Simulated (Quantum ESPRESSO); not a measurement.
# BaO (Fm-3m): a worked LO-TO splitting

How high does the longitudinal optical mode of BaO (Fm-3m) lie, given the transverse one, the Born charge and ε∞?

Method: DFT LDA, scalar-relativistic, plane waves, PseudoDojo norm-conserving pseudopotentials, in Quantum ESPRESSO 7.5.

The database entry behind the starting cell differs from later determinations by our own check (about 0.7 % short), so it need not match the best structure at ambient conditions.

## 1. Set-up

It takes space group Fm-3m (No. 225, cubic). The conventional cell has a = 5.452 Å, b = 5.452 Å, c = 5.452 Å, α = 90.00°, β = 90.00°, γ = 90.00°. Nearest to Ba lie 6 O at 2.73 Å. O has 6 Ba at 2.73 Å nearest. Farther neighbours and most contacts between anions are not listed.

This is the cell after its relaxation at this level of theory, not the database cell from which that began.

## 2. What the response run gave

A linear-response run on the relaxed cell, with the response to an electric field; only its zone-centre results are used. Cutoff 84 Ry, k mesh 12×12×12.

The log of the run:

```text
[banners, grids, parts of the stress and lines that vanish by symmetry left out]
Program PHONON v.7.5
     Reading xml data from directory:

[...]
Exchange-correlation= PW
                           (   1   4   0   0   0   0   0)
[...]
kinetic-energy cut-off    =      84.0000  Ry
     charge density cut-off    =     336.0000  Ry
     convergence threshold     =      1.0E-18
[...]
Exchange-correlation= PW
                           (   1   4   0   0   0   0   0)
[...]
q = (   0.0000000   0.0000000   0.0000000 )
     49 Sym.Ops. (with q -> -q+G )
     G cutoff =  903.3908  (  28475 G-vectors)     FFT grid: ( 45, 45, 45)
     number of k points=    72
[...]
Mode symmetry, O_h (m-3m)  point group:
[...]
Dielectric constant
[...]
End of electric fields calculation
          Dielectric constant in cartesian axis
          (       4.328509093      -0.000000000      -0.000000000 )
          (      -0.000000000       4.328509093       0.000000000 )
          (      -0.000000000       0.000000000       4.328509093 )
          Effective charges (d Force / dE) in cartesian axis without acoustic sum rule applied (asr)
           atom    1  Ba    Mean Z*:        2.79628
      Ex  (        2.79628        0.00000        0.00000 )
      Ey  (        0.00000        2.79628       -0.00000 )
      Ez  (       -0.00000       -0.00000        2.79628 )
           atom    2  O     Mean Z*:       -2.79645
      Ex  (       -2.79645       -0.00000       -0.00000 )
      Ey  (       -0.00000       -2.79645        0.00000 )
      Ez  (       -0.00000        0.00000       -2.79645 )
          Effective charges Sum: Mean:       -0.00016
[...]
Effective charges (d Force / dE) in cartesian axis with asr applied:
           atom    1  Ba    Mean Z*:        2.79637
[...]
atom    2  O     Mean Z*:       -2.79637
[...]
Representation #   1 modes #   1   2   3
[...]
End of self-consistent calculation
     Convergence has been achieved
     Representation #   2 modes #   4   5   6
[...]
End of self-consistent calculation
     Convergence has been achieved
[...]
Dielectric constant in cartesian axis
          (       4.328509093      -0.000000000      -0.000000000 )
          (      -0.000000000       4.328509093       0.000000000 )
          (      -0.000000000       0.000000000       4.328509093 )
          Effective charges (d Force / dE) in cartesian axis without acoustic sum rule applied (asr)
           atom    1  Ba    Mean Z*:        2.79628
      Ex  (        2.79628        0.00000        0.00000 )
      Ey  (        0.00000        2.79628       -0.00000 )
      Ez  (       -0.00000       -0.00000        2.79628 )
           atom    2  O     Mean Z*:       -2.79645
      Ex  (       -2.79645       -0.00000       -0.00000 )
      Ey  (       -0.00000       -2.79645        0.00000 )
      Ez  (       -0.00000        0.00000       -2.79645 )
          Effective charges Sum: Mean:       -0.00016
[...]
Effective charges (d Force / dE) in cartesian axis with asr applied:
           atom    1  Ba    Mean Z*:        2.79637
[...]
atom    2  O     Mean Z*:       -2.79637
[...]
q = (    0.000000000   0.000000000   0.000000000 )
[...]
freq (    1) =       0.029381 [THz] =       0.980050 [cm-1]
     freq (    2) =       0.029381 [THz] =       0.980050 [cm-1]
     freq (    3) =       0.029381 [THz] =       0.980050 [cm-1]
     freq (    4) =       2.936078 [THz] =      97.937007 [cm-1]
     freq (    5) =       2.936078 [THz] =      97.937007 [cm-1]
     freq (    6) =       2.936078 [THz] =      97.937007 [cm-1]
[...]
Mode symmetry, O_h (m-3m)  point group:
     freq (   1-   3) =          1.0  [cm-1]   --> T_1u G_15  G_4- I
     freq (   4-   6) =         97.9  [cm-1]   --> T_1u G_15  G_4- I

   JOB DONE.
```

```csv
quantity,value
cell volume Ω (Å³),40.512
mass of Ba (u),137.327
mass of O (u),15.999
"Born charge of Ba, raw (e)",2.796
"Born charge of O, raw (e)",-2.796
ε∞,4.329
ω(TO) after the sum rule (cm⁻¹),97.9
```

## 3. The calculation

The charges must sum to zero over the cell; taking off their mean, 0.000 e, leaves Z* = 2.796 e on Ba. In the polar mode Ba moves against O, so the reduced mass is μ = 137.33 × 16.00 / 153.33 = 14.330 u.

A longitudinal wave builds up a field that adds to the restoring force: ω(LO)² = ω(TO)² + 4π Z*² / (μ Ω ε∞), in Hartree atomic units. With μ = 26121 electron masses and Ω = 273.39 bohr³ the second term is 3.1789e-06 Ha², or 153125 cm⁻² (1 Ha = 219474.6 cm⁻¹).

So ω(LO) = √(9582 + 153125) = 403.4 cm⁻¹, and by the Lyddane-Sachs-Teller relation ε₀ = ε∞ (ω(LO)/ω(TO))² = 73.50.

## 4. Check against the program

The analysis program adds the same non-analytic term to the full matrix, here for q along (1 0 0).

The log of the run:

```text
[banner, memory and clock lines left out]
Program DYNMAT v.7.5

     Reading Dynamical Matrix from file g.dyn
     ...Force constants read
     ...epsilon and Z* read

     Polarizability (A^3 units)
     multiply by 0.474045 for Clausius-Mossotti correction
        10.730685   -0.000000   -0.000000
        -0.000000   10.730685    0.000000
        -0.000000    0.000000   10.730685

     IR activities are in (D/A)^2/amu units

# mode   [cm-1]    [THz]      IR
    1      0.00    0.0000    0.0000
    2      0.00    0.0000    0.0000
    3      0.00    0.0000    0.0000
    4     97.89    2.9348   12.5899
    5     97.89    2.9348   12.5899
    6    403.37   12.0928   12.5899
```

ε₀ comes from the program's run without a direction of q.

```csv
quantity,by hand,program
ω(LO) (cm⁻¹),403.4,403.4
ε₀,73.50,73.49
```

## 5. Summary of results

```json
{"TO mode": "97.89 cm⁻¹", "LO mode": "403.4 cm⁻¹", "static dielectric constant": "73.49"}
```

In words: The LO mode of BaO (Fm-3m) lies at 403 cm⁻¹, 305 cm⁻¹ above the TO mode; the formula meets the program within 0.1 cm⁻¹, as it must for a cubic crystal with one polar mode. ω(LO)² − ω(TO)² goes with Z*²/ε∞: an error of 5 % in ε∞ would move the LO mode by 9.1 cm⁻¹, and semilocal functionals tend to overestimate ε∞. These are harmonic values at zero temperature, at the volume of this functional, for the structure held cubic; stability elsewhere in the zone is no part of this calculation.

Wall times in the study that this comes from, which may hold more runs than are used here (LDA, BaO, 2 atoms, k-mesh 12×12×12, cutoff 84 Ry), on shared hosts:

| program | run | hardware | runs | wall time |
| --- | --- | --- | --- | --- |
| Quantum ESPRESSO's pw.x | SCF | 4 MPI ranks of Arm Neoverse V1 | 1 | 23 s |
| Quantum ESPRESSO's ph.x | phonons by linear response | 4 MPI ranks of Arm Neoverse V1 | 1 | 5.4 min |
| Quantum ESPRESSO's dynmat.x | zone-centre modes, IR and Raman | 1 thread of Arm Neoverse V1 | 2 | 0.45 s each |

Each time is that of one step. Some steps read the files of earlier runs, which need not all be listed here.

[Host names and launcher messages were left out of these logs when they were recorded.]

[Logs are printed without paths, hosts, clocks, repeated set-up lines and the standing remarks that a program may print on its own settings, such as how far it seeks lower states.]

[Hosts, paths, dates, database ids (printed as entryN), source tags and the programs' standing remarks are cut or masked in the printed files.]
